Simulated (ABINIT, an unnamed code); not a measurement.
# A GW chain in ABINIT: BN (Qingsongite), part 2 of 3

Wanted: ground state, empty states, screening and self-energy for BN (Qingsongite).

ABINIT 10.8.3.22 (patched build); LDA and many-body steps on it, plane waves. Known limits of the many-body steps: not at the basis limit; coarse k mesh.

So far. Step 2 (Ground state): The gap is indirect, with the least direct gap 4.33 eV higher.

### 3. Bands along the symmetry lines

Level of this step: DFT, LDA, plane waves, norm-conserving pseudopotentials (ABINIT).

Levels along a band path, at the cheap level, show where the edges lie and whether the meshes to come will hold them.

Contents of run.abi:

```
acell 3*1.0 Angstrom
rprim 
  -0.000000000000 1.807500000000 1.807500000000
  1.807500000000 0.000000000000 1.807500000000
  1.807500000000 1.807500000000 -0.000000000000
ntypat 2
znucl 5 7
natom 2
typat 1 2
xred 
  0.000000000000 0.000000000000 0.000000000000
  0.250000000000 0.250000000000 0.250000000000
pp_dirpath "pseudos"
pseudos "B.upf, N.upf"
ecut 36
iscf -2
irdden 1
kptopt 0
nkpt 50
kpt 
  0.00000000 0.00000000 0.00000000
  -0.06250000 -0.06250000 0.00000000
  -0.12500000 -0.12500000 0.00000000
  -0.18750000 -0.18750000 0.00000000
  -0.25000000 -0.25000000 0.00000000
  -0.31250000 -0.31250000 0.00000000
  -0.37500000 -0.37500000 0.00000000
  -0.43750000 -0.43750000 0.00000000
  -0.50000000 -0.50000000 0.00000000
  -0.48437500 -0.48437500 0.03125000
  -0.46875000 -0.46875000 0.06250000
  -0.45312500 -0.45312500 0.09375000
  -0.43750000 -0.43750000 0.12500000
  -0.42187500 -0.42187500 0.15625000
  -0.40625000 -0.40625000 0.18750000
  -0.39062500 -0.39062500 0.21875000
  -0.37500000 -0.37500000 0.25000000
  -0.37500000 0.00000000 0.37500000
  -0.32812500 0.00000000 0.32812500
  -0.28125000 0.00000000 0.28125000
  -0.23437500 0.00000000 0.23437500
  -0.18750000 0.00000000 0.18750000
  -0.14062500 0.00000000 0.14062500
  -0.09375000 0.00000000 0.09375000
  -0.04687500 0.00000000 0.04687500
  0.00000000 0.00000000 0.00000000
  0.00000000 0.00000000 0.06250000
  0.00000000 0.00000000 0.12500000
  0.00000000 0.00000000 0.18750000
  0.00000000 0.00000000 0.25000000
  0.00000000 0.00000000 0.31250000
  0.00000000 0.00000000 0.37500000
  0.00000000 0.00000000 0.43750000
  -0.00000000 -0.00000000 0.50000000
  -0.06250000 -0.03125000 0.46875000
  -0.12500000 -0.06250000 0.43750000
  -0.18750000 -0.09375000 0.40625000
  -0.25000000 -0.12500000 0.37500000
  -0.31250000 -0.15625000 0.34375000
  -0.37500000 -0.18750000 0.31250000
  -0.43750000 -0.21875000 0.28125000
  -0.50000000 -0.25000000 0.25000000
  -0.50000000 -0.28125000 0.21875000
  -0.50000000 -0.31250000 0.18750000
  -0.50000000 -0.34375000 0.15625000
  -0.50000000 -0.37500000 0.12500000
  -0.50000000 -0.40625000 0.09375000
  -0.50000000 -0.43750000 0.06250000
  -0.50000000 -0.46875000 0.03125000
  -0.50000000 -0.50000000 0.00000000
istwfk *1
nband 11
nbdbuf 2
tolwfr 1e-08
nstep 40
prtwf 0
prtvol 0
indata_prefix "in"
outdata_prefix "out"
tmpdata_prefix "tmp"
```

Command:

```bash
abinit run.abi > log
```

Numbers of over 12 decimals in the logs are rounded to 6 here.

What it wrote:

```text
.Version 10.8.3.22 of ABINIT. v10.8.2 released Aug 2026.

 Symmetries : space group F-4 3 m (#216); Bravais cF (face-center cubic)
[... echo of the input left out ...]
== DATASET  1 ==================================================================
-   mpi_nproc: 1, omp_nthreads: -1 (-1 if OMP is not activated)

--- !DatasetInfo
iteration_state: {dtset: 1, }
dimensions: {natom: 2, nkpt: 50, mband: 11, nsppol: 1, nspinor: 1, nspden: 1, mpw: 869, }
cutoff_energies: {ecut:  36.0, pawecutdg:  -1.0, }
electrons: {nelect:   8.00000000E+00, charge:   0.00000000E+00, occopt:   1.00000000E+00, tsmear:   1.00000000E-02, }

 Real(R)+Recip(G) space primitive vectors, cartesian coordinates (Bohr,Bohr^-1):
 R(1)=  0.0000000  3.4156800  3.4156800  G(1)= -0.1463837  0.1463837  0.1463837
 R(2)=  3.4156800  0.0000000  3.4156800  G(2)=  0.1463837 -0.1463837  0.1463837
 R(3)=  3.4156800  3.4156800  0.0000000  G(3)=  0.1463837  0.1463837 -0.1463837
 Unit cell volume ucvol=  7.9700586E+01 bohr^3
 Angles (23,13,12)=  6.00000000E+01  6.00000000E+01  6.00000000E+01 degrees

 getcut: wavevector=  0.0000  0.0000  0.0000  ngfft=  30  30  30
         ecut(hartree)=     36.000   => boxcut(ratio)=   2.30194

 getcut : COMMENT -
  Note that boxcut > 2.2 ; recall that boxcut=Gcut(box)/Gcut(sphere) = 2
  is sufficient for exact treatment of convolution.
  Such a large boxcut is a waste : you could raise ecut
  e.g. ecut=   47.690509 Hartrees makes boxcut=2

--- Pseudopotential description ------------------------------------------------
- B Generated using ONCVPSP code by D. R. Hamann
-  5.00000   3.00000  180309                  znucl, zion, pspdat
12 -1012 1 -1 1498                            pspcod,pspxc,lmax,lloc,mmax
     nproj     2     2
  pspatm : epsatm=    3.19369156
         --- l  ekb(1:nproj) -->
             0    8.437831    1.245441
             1   -3.670611   -0.766497
 pspatm: atomic psp has been read  and splines computed

- N Generated using ONCVPSP code by D. R. Hamann
-  7.00000   5.00000  180309                  znucl, zion, pspdat
12 -1012 1 -1 1058                            pspcod,pspxc,lmax,lloc,mmax
     nproj     2     2
  pspatm : epsatm=    5.30777321
         --- l  ekb(1:nproj) -->
             0    7.408032    0.617798
[...]
pspatm: atomic psp has been read  and splines computed

--------------------------------------------------------------------------------

================================================================================
 prteigrs : about to open file out_EIG
 Non-SCF case, kpt    1 (  0.00000  0.00000  0.00000), residuals and eigenvalues=
  3.45E-09  1.57E-09  3.38E-09  4.72E-09  1.44E-09  2.62E-09  5.34E-09  7.21E-09
[...]
-4.4300E-01  2.9421E-01  2.9421E-01  2.9421E-01  6.1568E-01  6.1568E-01
  6.1568E-01  6.7793E-01  1.1937E+00  1.3299E+00  1.3303E+00
[...]
2.23E-09  5.37E-10  7.67E-10  4.38E-09  4.19E-09  3.48E-09  5.05E-09  6.50E-09
[...]
-4.2437E-01  2.4954E-01  2.5311E-01  2.5311E-01  5.9149E-01  6.7162E-01
  6.7162E-01  7.1887E-01  1.0590E+00  1.2391E+00  1.3585E+00
[...]
Non-SCF case, kpt   49 ( -0.50000 -0.46875  0.03125), residuals and eigenvalues=
[...]
-2.3425E-01 -3.1224E-02  1.1029E-01  1.1091E-01  4.6209E-01  6.3842E-01
  9.4057E-01  9.4370E-01  1.0445E+00  1.2817E+00  1.5206E+00
 Non-SCF case, kpt   50 ( -0.50000 -0.50000  0.00000), residuals and eigenvalues=
[...]
-2.3467E-01 -3.2205E-02  1.1301E-01  1.1301E-01  4.5664E-01  6.3432E-01
  9.4437E-01  9.4437E-01  1.0467E+00  1.2848E+00  1.5303E+00

--- !ResultsGS
iteration_state: {dtset: 1, }
comment   : Summary of ground state results
lattice_vectors:
- [ -0.0000000,   3.4156800,   3.4156800, ]
- [  3.4156800,   0.0000000,   3.4156800, ]
- [  3.4156800,   3.4156800,  -0.0000000, ]
lattice_lengths: [   4.83050,    4.83050,    4.83050, ]
lattice_angles: [ 60.000,  60.000,  60.000, ] # degrees, (23, 13, 12)
lattice_volume:   7.9700586E+01
convergence: {deltae:  0.000E+00, res2:  0.000E+00, residm:  9.986E-09, diffor:  0.000E+00, }
etotal    :  -1.34252798E+01
entropy   :   0.00000000E+00
fermie    :   2.94210603E-01
cartesian_stress_tensor: null
pressure_GPa: null
xred      :
- [  0.0000E+00,   0.0000E+00,   0.0000E+00,  B]
- [  2.5000E-01,   2.5000E-01,   2.5000E-01,  N]
cartesian_forces: null
force_length_stats: {min: null, max: null, mean: null, }

 Integrated electronic density in atomic spheres:
 ------------------------------------------------
 Atom  Sphere_radius  Integrated_density
[...]
================================================================================

 ----iterations are completed or convergence reached----

 Mean square residual over all n,k,spin=   41.460E-10; max=  99.855E-10
 reduced coordinates (array xred) for    2 atoms
[...]
cartesian coordinates (angstrom) at end:
    1      0.000000     0.000000     0.000000
    2      0.903750     0.903750     0.903750
 length scales=  1.889726125908  1.889726125908  1.889726125908 bohr
              =  1.000000000000  1.000000000000  1.000000000000 angstroms
 prteigrs : about to open file out_EIG
 Eigenvalues (hartree) for nkpt=  50  k points:
 kpt#   1, nband= 11, wtk=  1.00000, kpt=  0.0000  0.0000  0.0000 (reduced coord)
[...]
kpt#   2, nband= 11, wtk=  1.00000, kpt= -0.0625 -0.0625  0.0000 (reduced coord)
[...]
kpt#   3, nband= 11, wtk=  1.00000, kpt= -0.1250 -0.1250  0.0000 (reduced coord)
[...]
kpt#  49, nband= 11, wtk=  1.00000, kpt= -0.5000 -0.4687  0.0313 (reduced coord)
  -0.23425   -0.03122    0.11029    0.11091    0.46209    0.63842    0.94057    0.94370
   1.04447    1.28171    1.52061
 kpt#  50, nband= 11, wtk=  1.00000, kpt= -0.5000 -0.5000  0.0000 (reduced coord)
  -0.23467   -0.03220    0.11301    0.11301    0.45664    0.63432    0.94437    0.94437
   1.04666    1.28481    1.53025

== END DATASET(S) ==============================================================
================================================================================

 -outvars: echo values of variables after computation  --------
            nband          11
             nkpt          50
          spgroup         216
 [... the other variables as echoed above ...]

 Calculation completed.
```

Numbers from this step:

| Item | Value |
| --- | --- |
| gap | 4.420 eV |
| k of the valence top | 0, 0, 0 |
| k of the conduction bottom | -0.5, -0.5, 0 |
| least direct gap | 8.748 eV |

The gap is 4.420 eV, as in the run before at this level.

Electronic bands along the path, in eV, zero at the top of the highest filled band; v1 is the highest filled band, c1 the lowest empty one:

```tsv
point	v4	v3	v2	v1	c1	c2	c3	c4
Γ	-20.06	0.00	0.00	0.00	8.75	8.75	8.75	10.44
halfway	-18.09	-3.90	-3.03	-3.03	6.75	11.56	13.32	13.32
X	-14.39	-8.88	-4.93	-4.93	4.42	9.25	17.69	17.69
halfway	-14.31	-8.67	-6.00	-4.72	5.37	10.19	17.12	17.35
U	-14.29	-8.07	-7.73	-4.10	6.87	12.84	15.66	16.53
jump to K	-14.29	-8.07	-7.73	-4.10	6.87	12.84	15.66	16.53
halfway	-17.86	-5.70	-3.92	-1.13	10.62	10.63	11.11	13.51
Γ	-20.06	0.00	0.00	0.00	8.75	8.75	8.75	10.44
halfway	-18.57	-5.45	-1.13	-1.13	9.68	10.26	10.26	13.47
L	-15.77	-10.71	-1.95	-1.95	10.27	10.64	10.64	15.01
halfway	-15.06	-9.71	-4.81	-3.47	9.49	11.18	14.31	15.62
W	-14.06	-7.51	-7.02	-6.56	9.48	13.27	14.36	14.68
halfway	-14.23	-8.46	-5.81	-5.73	6.47	10.90	16.08	17.24
X	-14.39	-8.88	-4.93	-4.93	4.42	9.25	17.69	17.69
```

The electronic bands as a text plot (rows in eV, shown from -8.0 to 10.4 only):

```
   10.0 |  ++     +    +      ++ ++++      +++++++++++        ++
    9.3 | +        ++++     ++     +++  ++++          ++++++    +
    8.5 |++                          +++                    +
    7.7 |  +++             +
    7.0 |     ++          +
    6.2 |       ++       +                                   +
    5.4 |         +    ++                                     +
    4.7 |          ++++                                        ++
    3.9 |
    3.1 |
    2.4 |
    1.6 |
    0.8 |
    0.1 |**                        ******
   -0.7 | *                      **  *  ****
   -1.5 |  **                 ***  **    ** ****
   -2.2 |    *                   ****           *****
   -3.0 |     **            **                      **
   -3.8 |     ****        **    ***        *         **
   -4.5 |         *** ****                            **
   -5.3 |       **   **       **            *           *     ***
   -6.1 |              **   **  *                      * *  **
   -6.8 |         *           **                        ****
   -7.6 |                ***                 **          ****
         Γ           X  U|K            Γ         L        W     X
```

### 4. Empty states on the mesh, 6×6×6 mesh, 30 bands

The sums over transitions need many empty states on a uniform mesh; this step solves for them.

Contents of run.abi:

```
acell 3*1.0 Angstrom
rprim 
  -0.000000000000 1.807500000000 1.807500000000
  1.807500000000 0.000000000000 1.807500000000
  1.807500000000 1.807500000000 -0.000000000000
ntypat 2
znucl 5 7
natom 2
typat 1 2
xred 
  0.000000000000 0.000000000000 0.000000000000
  0.250000000000 0.250000000000 0.250000000000
pp_dirpath "pseudos"
pseudos "B.upf, N.upf"
ecut 36
ngkpt 6 6 6
nshiftk 1
shiftk 0 0 0
kptopt 1
chksymbreak 0
iscf -2
irdden 1
istwfk *1
nband 30
nbdbuf 4
tolwfr 1e-09
nstep 60
prtvol 0
indata_prefix "in"
outdata_prefix "out"
tmpdata_prefix "tmp"
```

Command:

```bash
abinit run.abi > log
```

What it wrote:

```text
.Version 10.8.3.22 of ABINIT. v10.8.2 released Aug 2026.

 Symmetries : space group F-4 3 m (#216); Bravais cF (face-center cubic)
[... echo of the input left out ...]
== DATASET  1 ==================================================================
-   mpi_nproc: 1, omp_nthreads: -1 (-1 if OMP is not activated)

--- !DatasetInfo
iteration_state: {dtset: 1, }
dimensions: {natom: 2, nkpt: 16, mband: 30, nsppol: 1, nspinor: 1, nspden: 1, mpw: 869, }
cutoff_energies: {ecut:  36.0, pawecutdg:  -1.0, }
electrons: {nelect:   8.00000000E+00, charge:   0.00000000E+00, occopt:   1.00000000E+00, tsmear:   1.00000000E-02, }

 Real(R)+Recip(G) space primitive vectors, cartesian coordinates (Bohr,Bohr^-1):
 R(1)=  0.0000000  3.4156800  3.4156800  G(1)= -0.1463837  0.1463837  0.1463837
 R(2)=  3.4156800  0.0000000  3.4156800  G(2)=  0.1463837 -0.1463837  0.1463837
 R(3)=  3.4156800  3.4156800  0.0000000  G(3)=  0.1463837  0.1463837 -0.1463837
 Unit cell volume ucvol=  7.9700586E+01 bohr^3
 Angles (23,13,12)=  6.00000000E+01  6.00000000E+01  6.00000000E+01 degrees

 getcut: wavevector=  0.0000  0.0000  0.0000  ngfft=  30  30  30
         ecut(hartree)=     36.000   => boxcut(ratio)=   2.30194

 getcut : COMMENT -
  Note that boxcut > 2.2 ; recall that boxcut=Gcut(box)/Gcut(sphere) = 2
  is sufficient for exact treatment of convolution.
  Such a large boxcut is a waste : you could raise ecut
  e.g. ecut=   47.690509 Hartrees makes boxcut=2

--- Pseudopotential description ------------------------------------------------
- B Generated using ONCVPSP code by D. R. Hamann
-  5.00000   3.00000  180309                  znucl, zion, pspdat
12 -1012 1 -1 1498                            pspcod,pspxc,lmax,lloc,mmax
     nproj     2     2
  pspatm : epsatm=    3.19369156
         --- l  ekb(1:nproj) -->
             0    8.437831    1.245441
             1   -3.670611   -0.766497
 pspatm: atomic psp has been read  and splines computed

- N Generated using ONCVPSP code by D. R. Hamann
-  7.00000   5.00000  180309                  znucl, zion, pspdat
12 -1012 1 -1 1058                            pspcod,pspxc,lmax,lloc,mmax
     nproj     2     2
  pspatm : epsatm=    5.30777321
         --- l  ekb(1:nproj) -->
             0    7.408032    0.617798
[...]
pspatm: atomic psp has been read  and splines computed

--------------------------------------------------------------------------------

================================================================================
 prteigrs : about to open file out_EIG
 Non-SCF case, kpt    1 (  0.00000  0.00000  0.00000), residuals and eigenvalues=
  7.59E-10  2.02E-10  3.90E-10  3.87E-10  1.25E-10  7.79E-11  4.00E-10  3.19E-11
  1.60E-10  3.60E-11  6.12E-10  2.82E-11  6.48E-11  8.01E-11  1.00E-10  7.47E-11
  1.40E-10  1.18E-10  1.50E-10  1.83E-10  3.86E-10  1.57E-10  5.03E-10  1.15E-10
  1.84E-10  3.50E-10  7.73E-10  9.29E-10  2.29E-09  6.52E-09
 -4.4300E-01  2.9421E-01  2.9421E-01  2.9421E-01  6.1568E-01  6.1568E-01
  6.1568E-01  6.7793E-01  1.1937E+00  1.3294E+00  1.3294E+00  1.3316E+00
  1.3316E+00  1.3316E+00  1.5911E+00  2.0094E+00  2.0094E+00  2.0094E+00
  2.8177E+00  2.8177E+00  2.8177E+00  2.9641E+00  2.9641E+00  3.0361E+00
  3.0361E+00  3.0361E+00  3.1840E+00  3.1840E+00  3.1840E+00  3.4338E+00
 prteigrs : prtvol=0 or 1, do not print more k-points.

--- !ResultsGS
iteration_state: {dtset: 1, }
comment   : Summary of ground state results
lattice_vectors:
- [ -0.0000000,   3.4156800,   3.4156800, ]
- [  3.4156800,   0.0000000,   3.4156800, ]
- [  3.4156800,   3.4156800,  -0.0000000, ]
lattice_lengths: [   4.83050,    4.83050,    4.83050, ]
lattice_angles: [ 60.000,  60.000,  60.000, ] # degrees, (23, 13, 12)
lattice_volume:   7.9700586E+01
convergence: {deltae:  0.000E+00, res2:  0.000E+00, residm:  9.755E-10, diffor:  0.000E+00, }
etotal    :  -1.34252798E+01
entropy   :   0.00000000E+00
fermie    :   2.94210603E-01
cartesian_stress_tensor: null
pressure_GPa: null
xred      :
- [  0.0000E+00,   0.0000E+00,   0.0000E+00,  B]
- [  2.5000E-01,   2.5000E-01,   2.5000E-01,  N]
cartesian_forces: null
force_length_stats: {min: null, max: null, mean: null, }

 Integrated electronic density in atomic spheres:
 ------------------------------------------------
 Atom  Sphere_radius  Integrated_density
[...]
================================================================================

 ----iterations are completed or convergence reached----

 Mean square residual over all n,k,spin=   34.296E-11; max=  97.554E-11
 reduced coordinates (array xred) for    2 atoms
       0.000000000000      0.000000000000      0.000000000000
       0.250000000000      0.250000000000      0.250000000000

 cartesian coordinates (angstrom) at end:
    1      0.000000     0.000000     0.000000
    2      0.903750     0.903750     0.903750
 length scales=  1.889726125908  1.889726125908  1.889726125908 bohr
              =  1.000000000000  1.000000000000  1.000000000000 angstroms
 prteigrs : about to open file out_EIG
 Eigenvalues (hartree) for nkpt=  16  k points:
 kpt#   1, nband= 30, wtk=  0.00463, kpt=  0.0000  0.0000  0.0000 (reduced coord)
  -0.44300    0.29421    0.29421    0.29421    0.61568    0.61568    0.61568    0.67793
   1.19366    1.32941    1.32941    1.33160    1.33160    1.33160    1.59115    2.00937
   2.00937    2.00937    2.81768    2.81768    2.81768    2.96406    2.96406    3.03607
   3.03607    3.03607    3.18396    3.18396    3.18396    3.43385
 prteigrs : prtvol=0 or 1, do not print more k-points.

== END DATASET(S) ==============================================================
================================================================================

 -outvars: echo values of variables after computation  --------
            nband          30
             nkpt          16
          spgroup         216
 [... the other variables as echoed above ...]

 Calculation completed.
```

This step gave:

| Quantity | Value |
| --- | --- |
| gap | 4.420 eV |
| k of the valence top | 0, 0, 0 |
| k of the conduction bottom | 0.5, 0.5, 0 |
| least direct gap | 8.748 eV |
| k points computed | 16 |
| lowest point of the top converged band, above the valence top | 68.9746 eV |

On this mesh the gap is 4.420 eV.

### 5. Screening, 6×6×6 mesh, 26 bands, screening to 119.7 eV

The RPA dielectric matrix is built and inverted for each q.

This step: RPA screening on LDA, plane waves, norm-conserving pseudopotentials.

run.abi, as its differences from that of step 4:

```diff
@@ -20,10 +20,11 @@
 chksymbreak 0
-iscf -2
-irdden 1
 istwfk *1
-nband 30
-nbdbuf 4
-tolwfr 1e-09
-nstep 60
-prtvol 0
+occopt 1
+irdwfk 1
+optdriver 3
+nband 26
+ecuteps 4.4
+inclvkb 2
+awtr 1
+symchi 1
 indata_prefix "in"
```

Command:

```bash
abinit run.abi > log
```

What it wrote:

```text
.Version 10.8.3.22 of ABINIT. v10.8.2 released Aug 2026.

 Symmetries : space group F-4 3 m (#216); Bravais cF (face-center cubic)
[... echo of the input left out ...]
== DATASET  1 ==================================================================
-   mpi_nproc: 1, omp_nthreads: -1 (-1 if OMP is not activated)

--- !DatasetInfo
iteration_state: {dtset: 1, }
dimensions: {natom: 2, nkpt: 16, mband: 26, nsppol: 1, nspinor: 1, nspden: 1, mpw: 869, }
cutoff_energies: {ecut:  36.0, pawecutdg:  -1.0, }
electrons: {nelect:   8.00000000E+00, charge:   0.00000000E+00, occopt:   1.00000000E+00, tsmear:   1.00000000E-02, }

 SCREENING: Calculation of the susceptibility and dielectric matrices

 Based on a program developped by R.W. Godby, V. Olevano, G. Onida, and L. Reining.
 Incorporated in ABINIT by V. Olevano, G.-M. Rignanese, and M. Torrent.
.Using double precision arithmetic ; gwpc =  8

[... cell and pseudopotentials left out ...]
--------------------------------------------------------------------------------

 ==== K-mesh for the wavefunctions ====
 Number of points in the irreducible wedge :    16
[... list of points left out ...]
 Together with 24 symmetry operations and time-reversal symmetry
 yields   216 points in the full Brillouin Zone.

 ==== Q-mesh for the screening function ====
 Number of points in the irreducible wedge :    16
[... list of points left out ...]
 Together with 24 symmetry operations and time-reversal symmetry
 yields   216 points in the full Brillouin Zone.

 setmesh: FFT mesh size selected  =    18x   18x   18
          total number of points  =         5832

 vcoul_init : cutoff-mode = AUXILIARY_FUNCTION
 q-points for optical limit:   1
     1)      0.000010    0.000020    0.000030

- screening: taking advantage of time-reversal symmetry
- Maximum band index for partially occupied states nbvw = 4
- Remaining bands to be divided among processors   nbcw = 22
- Number of bands treated by each node ~22

 Number of electrons calculated from density =    8.0000; Expected =    8.0000
 average of density, n =  0.100376
 r_s =    1.3348
 omega_plasma =   30.5612 [eV]

 calculating chi0 at frequencies [eV] :
  1    0.000000E+00    0.000000E+00
  2    0.000000E+00    3.056116E+01

--------------------------------------------------------------------------------
  q-point number  1        q = ( 0.000000, 0.000000, 0.000000) [r.l.u.]
--------------------------------------------------------------------------------
[... chi0 elements left out ...]
 For q-point:  0.000010 0.000020 0.000030
  dielectric constant =   4.5404
  dielectric constant without local fields =   4.7851

  Average fulfillment of the sum rule on Im[epsilon] for q-point    1 :     61.04  [%]
[... wings left out ...]
  q-point number  2        q = ( 0.166667, 0.000000, 0.000000) [r.l.u.]
--------------------------------------------------------------------------------
[... chi0 elements left out ...]
  Average fulfillment of the sum rule on Im[epsilon] for q-point    2 :     87.69  [%]

 [... 14 further q-points ...]
```

Numbers from this step:

```yaml
eps_infinity_with_local_fields_on_this_mesh_along_the_program_s_q_direction: 4.540
the_same_without_local_fields: 4.785
plasma_frequency: 30.56 eV
plane_waves_in_the_screening_matrix: 27
```

Local fields lower ε∞ by 5 %. On a Γ-centred mesh this coarse the value itself is usually too large, while a short band sum pulls it down.

[end of part 2 of 3]

[Paths, hosts, dates, memory and timing lines, banners, echoed tables and standing remarks are left out of the program output.]

[Logs are printed without paths, hosts, clocks, repeated set-up lines and the standing remarks that a program may print on its own settings, such as how far it seeks lower states.]

[Runs of the session that timed out or met a known fault of the program may be left out.]

[Hosts, paths, dates, database ids (printed as entryN), source tags and the programs' standing remarks are cut or masked in the printed files.]

[G0W0 gaps are taken among the corrected bands and points alone; a level outside them can change the order at an edge.]

[Where the unnamed code stands beside ABINIT at settings called matched, ABINIT's density can come from a denser mesh and the files from another edition; pairs whose starting gaps differed by over 0.03 eV were left out, so agreement reads better than it is.]
